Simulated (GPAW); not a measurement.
**A GW chain in GPAW: Bi2Te3 (Tellurobismuthite)**

Wanted: ground state, empty states, screening and self-energy for Bi2Te3 (Tellurobismuthite).

Program: GPAW 26.7.0. Level of theory: LDA and many-body steps on it, plane waves. Results are calculated unless marked as measured.

**What was measured.**

- Gap 0.14 eV: indirect optical gap from Tauc plot; FTIR optical absorption; 300 K; ceramic (individual Bi2Te3) (“Metavalently bonded tellurides: the essence of improved thermoelectric performance in elemental Te”, 2024, pmc:11014947).

- Gap 0.15 eV: experimental band gap, approximate, quoted from earlier work; bulk crystal (quoted in “Free-electron creation at the 60° twin boundary in Bi2Te3”, 2016, pmc:4990697).

- Gap 175 ± 10 meV: direct gap in the mirror planes; Landau level spectroscopy, quoted from earlier work; film (quoted in “Electronic band structure of Sb2Te3”, 2023, arxiv:2312.07402).

- Gap 170 meV: fundamental gap, upper end of quoted experimental range; earlier experiments; bulk crystal (quoted in “Bulk Band Structure of Bi2Te3”, 2014, arxiv:1403.3050).

- Gap 145 meV: indirect bulk gap, separation between bulk valence band and bulk conduction band from ARPES; ARPES (He I, 21.2 eV); 300 K; film (10 quintuple layer MBE film, air-exposed for 5 min so that the conduction band is occupied) on BaF2 (111) (“Intrinsic conduction through topological surface states of insulating Bi2Te3 epitaxial thin films”, 2014, arxiv:1410.1356).

This is a selection; 1 further report is not listed.

Report form: the programs' logs are mostly left out.

### 1. Set-up

Symmetry: R-3m, No. 166, trigonal system. The conventional cell has a = 4.386 Å, b = 4.386 Å, c = 30.497 Å, α = 90.00°, β = 90.00°, γ = 120.00°. Bi has 6 Te at 3.07 to 3.25 Å nearest. Te has 6 Bi at 3.25 Å nearest. Nearest to Te lie 3 Bi at 3.07 Å. Farther neighbours and most contacts between anions are not listed.

The cell and positions come from the Crystallography Open Database and are kept as given unless a step says otherwise. Spin-orbit coupling is left out unless a step names it.

### 2. Ground state

This step: GPAW 26.7.0; DFT, LDA, plane waves, PAW.

The ground-state density comes first.

run.py reads:

```python
import json
import numpy as np
from gpaw.mpi import world
from ase import Atoms
from gpaw import GPAW, PW, FermiDirac

atoms = Atoms(['Bi', 'Bi', 'Te', 'Te', 'Te'],
    cell=[[2.1930000000, 1.2661291403, 10.1656666667],
      [-2.1930000000, 1.2661291403, 10.1656666667],
      [0.0000000000, -2.5322582807, 10.1656666667]],
    scaled_positions=[[0.4000000000, 0.4000000000, 0.4000000000],
      [0.6000000000, 0.6000000000, 0.6000000000],
      [0.0000000000, 0.0000000000, 0.0000000000],
      [0.2095000000, 0.2095000000, 0.2095000000],
      [0.7905000000, 0.7905000000, 0.7905000000]],
    pbc=(True, True, True))
calc = GPAW(mode=PW(450),
    xc='LDA',
    kpts={'size': (6, 6, 6), 'gamma': True},
    occupations=FermiDirac(0.001),
    nbands=-8,
    convergence={'density': 1e-6, 'bands': -3},
    maxiter=100,
    txt='gs.txt')
atoms.calc = calc
res = {'energy': atoms.get_potential_energy()}
kpts = calc.get_ibz_k_points()
res['kpts'] = kpts
res['eigenvalues'] = [calc.get_eigenvalues(kpt=k) for k in range(len(kpts))]
res['n_electrons'] = calc.get_number_of_electrons()
calc.write('gs.gpw')

if world.rank == 0:
    with open('result.json', 'w') as f:
        json.dump(res, f, default=lambda x: x.tolist())
```

Command:

```console
$ mpirun -n 8 gpaw python run.py
```

Run time: 29 s. Hardware: 8 MPI ranks of Intel Xeon Platinum 8488C (Sapphire Rapids), shared host; peak memory 2.8 GiB; 3.9 min of CPU time.

This step gave:

- total energy: -23.43 eV
- gap: 0.1822 eV
- k of the valence top: 0, 0, 0
- k of the conduction bottom: 0, 0, 0
- least direct gap: 0.1822 eV

The gap is direct, at Γ.

### 3. Empty states on the mesh, 4×4×4 mesh, 211 bands

The sums over transitions need many empty states on a uniform mesh; this step solves for them.

run.py reads:

```python
import json
import numpy as np
from gpaw.mpi import world
from gpaw import GPAW

calc = GPAW('gs.gpw').fixed_density(kpts={'size': (4, 4, 4), 'gamma': True},
    nbands=246,
    convergence={'bands': 211},
    txt='nscf.txt')
calc.write('full.gpw', mode='all')
res = {}
kpts = calc.get_ibz_k_points()
res['kpts'] = kpts
res['eigenvalues'] = [calc.get_eigenvalues(kpt=k) for k in range(len(kpts))]
res['n_electrons'] = calc.get_number_of_electrons()

if world.rank == 0:
    with open('result.json', 'w') as f:
        json.dump(res, f, default=lambda x: x.tolist())
```

Command:

```console
$ mpirun -n 8 gpaw python run.py
```

The job ended after 2.1 min (8 MPI ranks; peak memory 3.6 GiB; 17 min of CPU time).

This step gave:

```yaml
gap: 0.1822 eV
k_of_the_valence_top: 0, 0, 0
k_of_the_conduction_bottom: 0, 0, 0
least_direct_gap: 0.1822 eV
k_points_computed: 13
lowest_point_of_the_top_converged_band_above_the_valence_top: 53.0416 eV
```

On this mesh the gap is 0.182 eV.

### 4. Screening and self-energy, 4×4×4 mesh, 201 bands, screening to 65 eV

G0W0 replaces the xc potential by the self-energy, built once from these orbitals. Only a window of levels is corrected, while the sums run over the empty bands that the input names.

This step: G0W0 on LDA, plane waves, PAW.

run.py reads:

```python
import json
import numpy as np
from gpaw.mpi import world
from gpaw.response.g0w0 import G0W0

gw = G0W0('full.gpw',
    filename='gw',
    kpts=[0],
    bands=(22, 26),
    ecut=65,
    nbands=201,
    integrate_gamma='WS',
    ppa=True)
gw.calculate()
res = {mode: {k: v for k, v in r.items() if k != 'sigma_eskwn'}
       for mode, r in gw.all_results.items()}

if world.rank == 0:
    with open('result.json', 'w') as f:
        json.dump(res, f, default=lambda x: x.tolist())
```

Command:

```console
$ mpirun -n 8 gpaw python run.py
```

Elapsed: 9.5 min, on 8 MPI ranks; peak memory 7.5 GiB; 76 min of CPU time.

This step gave:

```yaml
g0w0_gap_on_the_points_computed: 0.3111 eV
least_direct_g0w0_gap_on_the_computed_points: 0.3111 eV
z_at_the_valence_top: 0.7814
z_at_the_conduction_bottom: 0.7919
starting_gap_on_the_mesh: 0.1822 eV
k_of_the_valence_top: 0, 0, 0
k_of_the_conduction_bottom: 0, 0, 0
```

The gap on the mesh goes from 0.18 eV to 0.31 eV, a correction of +0.13 eV.

Limits: finite bands, cutoff and mesh; model gap, bands may invert with spin-orbit coupling; no spin-orbit coupling. v1 is the top filled band, c1 the lowest empty one. Levels before and after the correction, in eV, zero at the valence-band top of each column:

|  | conduction bottom | valence top |
| --- | --- | --- |
| Kohn-Sham | 0.18 | 0.00 |
| G0W0 | 0.31 | 0.00 |

```
           level  energy (eV)
Kohn-Sham   Γ v2       -0.857
Kohn-Sham   Γ v1        0.000
Kohn-Sham   Γ c1        0.182
Kohn-Sham   Γ c2        0.606
     G0W0   Γ v2       -1.078
     G0W0   Γ v1        0.000
     G0W0   Γ c1        0.311
     G0W0   Γ c2        0.654
```

### 5. Where the time went

Times are wall times on 8 MPI ranks of Intel Xeon Platinum 8488C (Sapphire Rapids), shared host, good to a factor of about two.

```csv
step,time,share,memory (GiB)
ground state,29 s,4 %,2.8
empty states on the mesh,2.1 min,17 %,3.6
screening and self-energy,9.5 min,79 %,7.5
```

### 6. Results

* LDA gap: 0.18 eV, direct
* G0W0 gap on the mesh: 0.31 eV
* GW settings: 4×4×4 mesh, 201 bands, screening to 65 eV, Godby-Needs plasmon pole
* known limits: not at the basis limit; model gap, bands may invert with spin-orbit coupling; no spin-orbit coupling

**Reading.** G0W0 moves the gap on the mesh from 0.18 eV to 0.31 eV (+0.13 eV), with Z of 0.78 and 0.79 at the edges. Only 1 of the mesh's irreducible points was corrected, so a valley elsewhere could overtake. The dearest step here is «screening and self-energy». Against experiment, by G0W0@LDA: the gap of 0.31 eV lies +0.17 eV from the measured 0.14 eV (indirect, 300 K, 2024); the gap of 0.31 eV lies +0.16 eV from the measured 0.15 eV (kind not stated, quoted 2016); the direct gap of 0.31 eV lies +0.14 eV from the measured 175 ± 10 meV (direct, quoted 2023); the gap of 0.31 eV lies +0.14 eV from the measured 170 meV (kind not stated, quoted 2014); the gap of 0.31 eV lies +0.17 eV from the measured 145 meV (indirect, 300 K, on BaF2 (111), 2014). An exciton line or allowed optical edge lies below the quasiparticle gap by the binding energy; a forbidden edge can push the onset above it. The calculation has static nuclei and no excitons; a measured gap holds zero-point and thermal motion, which mostly lowers it. With atoms this heavy the missing spin-orbit coupling can matter too. Bands and cutoff are finite, so the gap is not at the basis limit. The miss can reach some tenths of an eV and take either sign; the mesh is an error of its own. These stock PAW sets were not made for GW; the filled d or f shell of Te lies in the frozen core, which bears on start and correction. In the G0W0 run levels were corrected at 1 k point alone, so a gap called «on the mesh» is the least over those, and an edge elsewhere would be missed. Where an edge is built on 6p states of lead, bismuth or thallium, scalar-relativistic gaps usually stand too wide, by a few tenths to over one eV. With atoms this heavy and so narrow a gap, spin-orbit coupling can invert the bands. These scalar-relativistic gaps are then model values, not to be set against experiment, and a spin-orbit change taken from DFT can't simply be added.

[Paths, hosts, dates, memory and timing lines, banners, echoed tables and standing remarks are left out of the program output.]

[Logs are printed without paths, hosts, clocks, repeated set-up lines and the standing remarks that a program may print on its own settings, such as how far it seeks lower states.]

[Runs of the session that timed out or met a known fault of the program may be left out.]

[Hosts, paths, dates, database ids (printed as entryN), source tags and the programs' standing remarks are cut or masked in the printed files.]
